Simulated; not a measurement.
**Quasiparticle gap of KLaMgWO6 (F-43m)**

How far does one-shot GW move the PBE gap of KLaMgWO6 (F-43m)?

Calculated with an electronic-structure code; PBE, then G0W0 on it, plane waves, PAW.

**1. The structure**

The structure is cubic, space group F-43m (No. 216). The conventional cell has a = 7.993 Å, b = 7.993 Å, c = 7.993 Å, α = 90.00°, β = 90.00°, γ = 90.00°. K has 12 O at 2.83 Å nearest. La has 12 O at 2.83 Å nearest. Nearest to Mg lie 6 O at 2.06 Å. W has 6 O at 1.94 Å nearest. O has 1 W at 1.94 Å and 1 Mg at 2.06 Å and 2 La at 2.83 Å and 2 K at 2.83 Å nearest. Farther neighbours and most contacts between anions are not listed.

The cell and positions are those that the Materials Project relaxed with its own functionals (PBE, PBE+U or r2SCAN), kept fixed. At the settings of the band run the largest force is still 0.50 eV/Å. Spin-orbit coupling is left out unless a step names it.

**2. Bands along the symmetry lines**

Levels along a band path and on the mesh show where this functional puts the band edges.

This step: DFT, PBE, plane waves, PAW; PAW set soft_1.

Contents of input.yaml:

```yaml
crystal:
  lattice:
    - [0.0, 3.99643456, 3.99643456]
    - [3.99643456, 0.0, 3.99643456]
    - [3.99643456, 3.99643456, 0.0]
  atoms:
    - { symbol: K, position: [0.75, 0.75, 0.75] }
    - { symbol: La, position: [0.25, 0.25, 0.25] }
    - { symbol: Mg, position: [0.0, 0.0, 0.0] }
    - { symbol: W, position: [0.5, 0.5, 0.5] }
    - { symbol: O, position: [0.74286857, 0.25713143, 0.25713143] }
    - { symbol: O, position: [0.25713143, 0.74286857, 0.74286857] }
    - { symbol: O, position: [0.74286857, 0.74286857, 0.25713143] }
    - { symbol: O, position: [0.25713143, 0.25713143, 0.74286857] }
    - { symbol: O, position: [0.25713143, 0.74286857, 0.25713143] }
    - { symbol: O, position: [0.74286857, 0.25713143, 0.74286857] }
kpoints:
  mp_grid: { grid: [6, 6, 6] }
  band_path:
    path:
      - [[0.0, 0.0, 0.0], [-0.5, -0.5, 0.0], [-0.375, -0.375, 0.25]]
      - [[-0.375, 0.0, 0.375], [0.0, 0.0, 0.0], [0.0, 0.0, 0.5], [-0.5, -0.25, 0.25], [-0.5, -0.5, 0.0]]
    npoints: 10
hamiltonian:
  xc: pbe
  pseudopotentials: { kind: paw, paw: { folder: soft_1 } }
scf:
  occupations: { method: fermi_dirac, width: 0.02 }
  n_extra_bands: 7
output:
  eigenvalues: true
  forces: true
  stress: true
  write_density: true
  write_potential: true
  elf: true
  volumetric_format: npy
```

Started as:

```bash
$ dft run input.yaml --threads 2 --pin off --max-ram 92160MiB --backend cuda --events-out ev --progress --plain --runs-dir out --devices 1 --max-vram 13GiB
```

Numbers of over 12 decimals in the logs are rounded to 6 here.

What it wrote:

```text
scf.n_extra_bands = 7 over 40 filled bands (N_el = 80.0): the run solves 47 bands
GPUs: using 1 of 1 available (devices: 1).
Engine: dft, x86_64-unknown-linux-gnu
Pseudopotentials: kind: paw
Pseudopotential: K, paw, valence charge 9, recommended cutoff 420 eV (normal), soft_1/K.paw
Pseudopotential: La, paw, valence charge 11, recommended cutoff 420 eV (normal), soft_1/La.paw
Pseudopotential: Mg, paw, valence charge 10, recommended cutoff 420 eV (normal), soft_1/Mg.paw
Pseudopotential: W, paw, valence charge 14, recommended cutoff 420 eV (normal), soft_1/W.paw
Pseudopotential: O, paw, valence charge 6, recommended cutoff 420 eV (normal), soft_1/O.paw
Functional definition: PBE
  parameter kappa = 0.804
  parameter beta = 0.066725
  exchange = pbe_x(kappa = kappa, mu = beta*pi^2/3)
  correlation = pbe_c(beta = beta)
device memory: the entry about to start is reckoned to put 2.4 GiB on a device that reports 40.6 GiB free (of which the cap on the GPU budget leaves the run 13.0 GiB)
GPU FFT provider: cuFFT
GPU libraries: cuBLAS 13.8.2, cuFFT 12.4.0, cuSOLVER 12.3.4
Crystal: 10 atoms, lattice volume = 127.658 Å³
Basis set: ecut = 420 eV, 2445 PW (Γ), exchange–correlation on 80×80×80 points (8 copies of the dense FFT grid, shifted against one another)
Bands: 47, of which v1, the nominal top of the filled ones, is band 40 counted from 1 (39 counted from 0)
Symmetry: 24 space group operations
Space group: F-43m (ITA 216), of the structure as read, at distance tolerance 5.0e-5 Å
k-points: 16 of 216 (time reversal used)
Non-local potential: K, projectors of the file, l = 0: 3, l = 1: 2, l = 2: 2
Non-local potential: La, projectors of the file, l = 0: 3, l = 1: 2, l = 2: 2, l = 3: 3
Non-local potential: Mg, projectors of the file, l = 0: 3, l = 1: 2, l = 2: 1
Non-local potential: W, projectors of the file, l = 0: 3, l = 1: 2, l = 2: 2, l = 3: 1
Non-local potential: O, projectors of the file, l = 0: 2, l = 1: 2, l = 2: 1
PAW form: soft (Blöchl's): semilocal exchange-correlation on the pseudo side does not see the compensation charge
PAW one-centre angular grid: K, 110 points (default); XC on 64 Gauss nodes
PAW one-centre angular grid: La, 590 points (default); XC on 64 Gauss nodes
PAW one-centre angular grid: Mg, 110 points (default); XC on 64 Gauss nodes
PAW one-centre angular grid: W, 590 points (default); XC on 64 Gauss nodes
PAW one-centre angular grid: O, 110 points (default); XC on 64 Gauss nodes
Initial density: superposition of atomic densities (chi_scale 0.1, normalization cell, long waves kept (reshape's long-wave potential 0.01 eV rms))
Initial wavefunctions: pseudopotential atomic-orbital guess
GPU buffer pool allocated for 64000 grid points (all kernels)
GPU transforms: local potential and band sums: pruned to the plane-wave sphere, on 40×40×40
Functional: x = pbe(κ = 0.804, μ = 0.219515), c = pbe(β = 0.066725)
SCF iter   1: F=—  HF=-23517.707739 eV  |F-HF|=—  |Δ(HF+E_count)|=         —  Δρ=8.23e-2  dr2=1.72e1  ethr=3.10e-3  ⟨swp⟩=5.4  Hψ=2662  notcnv=0
preconditioner: auto → Resta (q_TF=auto, 2.524 Å⁻¹)  ε∞=8.3  [insulator: Δε(μ)=1.737 eV  Ē_g=9.398 eV  σ=0.020 eV  W_gap=1.00  n_scr=26 (ndim 8)  ℏωp=25.5 eV  f_vac=0.000  D(μ)=0.00/eV (n_scr^D=0)  ε∞_Penn≈8.3]
SCF iter   2: F=—  HF=-23514.103087 eV  |F-HF|=—  |Δ(HF+E_count)|=    3.60e0  Δρ=3.98e-2  dr2=2.70e0  ethr=3.10e-3  ⟨swp⟩=2.5  Hψ=1648  notcnv=0  defer=9
SCF iter   3: F=—  HF=-23513.559672 eV  |F-HF|=—  |Δ(HF+E_count)|=   5.43e-1  Δρ=1.25e-2  dr2=2.35e-1  ethr=3.10e-3  ⟨swp⟩=4.1  Hψ=1798  notcnv=0  defer=18
SCF iter   4: F=—  HF=-23513.538996 eV  |F-HF|=—  |Δ(HF+E_count)|=   2.07e-2  Δρ=5.56e-3  dr2=4.83e-2  ethr=2.94e-4  ⟨swp⟩=5.1  Hψ=1629  notcnv=0  defer=24
SCF iter   5: F=—  HF=-23513.537652 eV  |F-HF|=—  |Δ(HF+E_count)|=   1.34e-3  Δρ=1.87e-3  dr2=8.30e-3  ethr=6.04e-5  ⟨swp⟩=4.2  Hψ=1520  notcnv=0  defer=26
SCF iter   6: F=—  HF=-23513.536794 eV  |F-HF|=—  |Δ(HF+E_count)|=   8.57e-4  Δρ=5.79e-4  dr2=9.20e-4  ethr=1.04e-5  ⟨swp⟩=4.6  Hψ=1290  notcnv=0  defer=26
SCF iter   7: F=—  HF=-23513.536602 eV  |F-HF|=—  |Δ(HF+E_count)|=   1.93e-4  Δρ=2.66e-4  dr2=2.10e-4  ethr=1.15e-6  ⟨swp⟩=2.6  Hψ=1265  notcnv=0  defer=26
SCF iter   8: F=—  HF=-23513.536585 eV  |F-HF|=—  |Δ(HF+E_count)|=   1.63e-5  Δρ=6.42e-5  dr2=1.17e-5  ethr=2.62e-7  ⟨swp⟩=2.5  Hψ=1180  notcnv=0  defer=26
SCF iter   9: F=—  HF=-23513.536626 eV  |F-HF|=—  |Δ(HF+E_count)|=   4.05e-5  Δρ=1.30e-5  dr2=5.34e-7  ethr=1.46e-8  ⟨swp⟩=2.4  Hψ=1208  notcnv=0  defer=26
SCF iter  10: F=-23513.536626 eV  HF=-23513.536626 eV  |F-HF|=1.42e-9  |Δ(HF+E_count)|=   1.04e-7  Δρ=2.95e-6  dr2=2.05e-8  ethr=1.25e-10  ⟨swp⟩=17.1  Hψ=6480  notcnv=0
SCF 1 converged in 10 iterations: F = -23513.536626 eV  dr2 = 2.05e-8
  greatest PAW one-centre occupation: 1.000 electrons in one spin orbital (limit 2), on the Mg atom at site 2 (counted from 0), in its partial waves of l = 0
device memory: the entry about to start is reckoned to put 1.8 GiB on a device that reports 40.6 GiB free (of which the cap on the GPU budget leaves the run 13.0 GiB)
NSCF: frozen V_eff on 62 k-points
SCF converged after 10 iterations
Free energy (F): -23513.536626 eV
Harris-Foulkes:  -23513.536626 eV  (|F-HF|=1.42e-9)
Internal energy: -23513.536626 eV  (E = F + TS)
E sigma→0 (E₀):  -23513.536626 eV
Fermi energy:    10.379871 eV
--- Per-component energies (eV) ---
  E_band       = -588.874296
  E_kinetic    = 1937.427871
  E_local      = -5239.669050  (includes V_loc(G=0)·N_el)
  E_nonlocal   = 583.497303
  E_hartree    = 1910.615292
  E_xc         = -1003.172869
  E_vxc        = -1125.381536  (∫ρ·V_xc dr)
  E_paw        = -16052.229175  (= ΣΔE_a)
  E_vpaw       = -565.988975  (= ΣTr[D̂ρ^β])
  E_aug_tail   = 0.004767  (compensation charges beyond the density's cutoff)
  E_ewald      = -5650.010765
  E_smearing   = -0.000000  (= −TS)
  E_closure    = -0.000000  (closes the sum)
  Σ components = -23513.536626   (vs F -23513.536626, Δ=0.00e0)
--- Forces (eV/Å), atoms counted from 1 ---
  atom   1  K     -0.00000000     0.00000000     0.00000000
  atom   2  La     0.00000000    -0.00000000    -0.00000000
  atom   3  Mg    -0.00000000     0.00000000    -0.00000000
  atom   4  W     -0.00000000     0.00000000    -0.00000000
  atom   5  O      0.49557075     0.00000000     0.00000000
  atom   6  O     -0.49557075    -0.00000000     0.00000000
  atom   7  O      0.00000000    -0.00000000    -0.49557075
  atom   8  O     -0.00000000     0.00000000     0.49557075
  atom   9  O     -0.00000000     0.49557075     0.00000000
  atom  10  O      0.00000000    -0.49557075    -0.00000000
  max |Σ_I F_I| component: 1.55e-16 eV/Å
--- Stress (GPa, compression-positive) ---
       -2.606515      -0.000000      -0.000000
       -0.000000      -2.606515       0.000000
        0.000000       0.000000      -2.606515
  P = ⅓ Tr σ = -2.6065 GPa (-26.065 kbar)
--- Band table (eV; the first three rows and the last of 16) ---
  k-point 0: bands = [... 36 lower, 8.6168, 9.1105, 9.1105, 9.1105, 11.8625, 11.8625, 11.8625, 12.3520, ... 3 higher]
  k-point 1: bands = [... 36 lower, 8.5563, 8.9650, 8.9650, 9.0430, 11.9221, 11.9720, 11.9720, 12.3456, ... 3 higher]
  k-point 2: bands = [... 36 lower, 8.4214, 8.6701, 8.6701, 8.8876, 12.0090, 12.0994, 12.0994, 12.3379, ... 3 higher]
  k-point 15: bands = [... 36 lower, 7.9005, 8.1453, 8.3497, 8.8883, 11.8808, 12.2709, 12.2764, 12.2877, ... 3 higher]
```

Run time: 4.9 s. Hardware: 1 × NVIDIA H100 80GB HBM3 (shared by 6 runs) with 2 threads of AMD EPYC 7R13 (Zen 3), shared host; peak memory 1 GiB; 6.2 s of CPU time.

Reading the cycles: dr2 is the Hartree energy of the density residual (eV), the measure of convergence; HF is the Harris–Foulkes estimate of the energy, which meets the free energy F at convergence.

Numbers from this step:

```
pressure             : -2.607 GPa
filled bands         : 40
gap                  : 2.525 eV
valence top at       : Γ
conduction bottom at : X
least direct gap     : 2.568 eV
```

Over mesh and path the gap is 2.525 eV, from k = Γ to k = (-0.500, -0.500, 0.000). The least direct gap found is 2.568 eV, at k = (-0.500, -0.500, 0.000).

Electronic bands along the path, in eV, zero at the top of the highest nominally filled band:

```tsv
point	band 37	band 38	band 39	band 40	band 41	band 42	band 43	band 44
Γ	-0.49	0.00	0.00	0.00	2.75	2.75	2.75	3.24
halfway	-0.82	-0.42	-0.42	-0.02	2.61	3.10	3.10	3.20
X	-1.33	-0.77	-0.77	-0.04	2.52	3.17	3.17	3.17
halfway	-1.25	-0.89	-0.76	-0.09	2.60	3.17	3.17	3.18
U	-1.05	-0.92	-0.73	-0.23	2.76	3.15	3.16	3.19
jump to K	-1.05	-0.92	-0.73	-0.23	2.76	3.15	3.16	3.19
halfway	-0.62	-0.49	-0.35	-0.20	2.88	2.98	3.04	3.22
Γ	-0.49	0.00	0.00	0.00	2.75	2.75	2.75	3.24
halfway	-0.62	-0.29	-0.29	-0.14	2.86	2.94	2.94	3.23
L	-0.81	-0.57	-0.57	-0.32	2.93	3.02	3.02	3.23
halfway	-0.85	-0.79	-0.62	-0.36	2.91	3.09	3.13	3.20
W	-1.15	-1.10	-0.60	-0.36	2.89	3.15	3.16	3.18
halfway	-1.17	-0.89	-0.83	-0.15	2.68	3.16	3.17	3.17
X	-1.33	-0.77	-0.77	-0.04	2.52	3.17	3.17	3.17
```

Valence density in the ac plane of the conventional cell at fractional y = 0.000, with atoms of Mg and W and O within 0.2 Å of it. It is the smooth field of the valence electrons, not physical close to the nuclei.

Ten steps, logarithmic in the rise over the least value, from '_' (0 e/Å³) to '@' (23 e/Å³), each cell a mean:
```
@@**..::++****==--++******==--++##**--..--%%
==::__..--====--::--++++==::::--==--::....--
....____..........::----::..........____....
==::..__________..--==++--::____________::--
**++::__________..==**##++::__________..--**
##++::__________..==**##++::__________..==##
**==::__________..--++++==::__________..--++
==--..____________..::::::..__________..::--
==--....::::::..____..::..__..::::::::..::==
**++----==++++::..::**##==..::==++++--::==**
****====**##**==..==@@@@##::::++####++--++**
****==--++##**--..--%%@@**..::++****==--++**
++==::::--==--::....--==::__..--====--::--++
--::..........____........____..........::--
++--::____________::--==::..__________..--==
##++::__________..--****++::__________..==**
##++::__________..==####++::__________..==**
++==::__________..--++**==::__________..--++
::::..__________..::--==--..____________..::
::..__..::::::::..::====--....::::::..____..
##==..::==++++--::==****++----==++++::..::**
@@##::::++####++--++******====**##**==..==@@
```
Columns run along a (8.0 Å), rows up along c (8.0 Å), edges of the conventional cell, whose origin can differ from the input's. Atoms in or near the plane, at fractional coordinates: Mg at (0.00, 0.00), Mg at (0.50, 0.50), W at (0.50, 0.00), W at (0.00, 0.50), O at (0.26, 0.00), O at (0.76, 0.50), O at (0.74, 0.00), O at (0.24, 0.50), O at (0.00, 0.26), O at (0.50, 0.76), O at (0.50, 0.24), O at (0.00, 0.74).

ELF in the ac plane of the conventional cell at fractional y = 0.000, with atoms of Mg and W and O within 0.2 Å of it. It is the smooth field of the valence electrons, not physical close to the nuclei.

Ten even steps from '_' (0.01) to '@' (0.81), each cell a mean:
```
::--..##@@##%%%%==****++##==**%%##@@@@--::--
::..__++@@@@@@##::==**##++::++%%@@@@##::__::
----....==****--..::====--::::++****::__::--
@@%%++..__......--##%%%%%%++........__::##@@
%%@@%%--______..**@@%%**@@%%--______..**@@@@
++@@%%--______..**@@##**@@%%--______..**@@##
%%@@##::________==@@@@@@@@##::______..++%%%%
****--..::----....++####**::__::----..::++**
++--..--##%%%%++..__......__::##%%%%++::::==
####--**@@@@@@%%--..----::..**@@@@@@%%--++##
--##++**%%++%%@@--::::..--..##@@****%%==##++
++##==**%%##@@@@--::--::--..##@@##%%%%==****
##++::++%%@@@@##::__::::..__++@@@@@@##::==**
==--::::++****::__::------....==****--..::==
%%%%++........__::##@@@@%%++..__......--##%%
**@@%%--______..**@@@@%%@@%%--______..**@@%%
**@@%%--______..**@@##++@@%%--______..**@@##
@@@@##::______..++%%%%%%@@##::________==@@@@
##**::__::----..::++******--..::----....++##
....__::##%%%%++::::==++--..--##%%%%++..__..
--::..**@@@@@@%%--++######--**@@@@@@%%--..--
..--..##@@****%%==##++--##++**%%++%%@@--::::
```
Columns run along a (8.0 Å), rows up along c (8.0 Å), edges of the conventional cell, whose origin can differ from the input's. Atoms in or near the plane, at fractional coordinates: Mg at (0.00, 0.00), Mg at (0.50, 0.50), W at (0.50, 0.00), W at (0.00, 0.50), O at (0.26, 0.00), O at (0.76, 0.50), O at (0.74, 0.00), O at (0.24, 0.50), O at (0.00, 0.26), O at (0.50, 0.76), O at (0.50, 0.24), O at (0.00, 0.74).

(Part 1 of 2 ends here.)

[Paths, hosts, dates, memory and timing lines, banners, echoed tables and standing remarks are left out of the program output.]

[Logs are printed without paths, hosts, clocks, repeated set-up lines and the standing remarks that a program may print on its own settings, such as how far it seeks lower states.]

[Runs of the session that timed out or met a known fault of the program may be left out.]

[Cells called generated may have been cut or substituted from an entry of the Crystallography Open Database or the Materials Project.]

[Hosts, paths, dates, database ids (printed as entryN), source tags and the programs' standing remarks are cut or masked in the printed files.]

[Where an RPA ε∞ is given, it is that of the G0W0 mesh and is not shown converged in it. Names of k-points follow the symmetry that the program found, which can be lower than the space group named. Band edges on a path are those of the sampled points; other points can move an edge, and change direct to indirect where valleys lie close.]

[Hybrid gaps are those of their k-mesh and are not shown converged in it.]
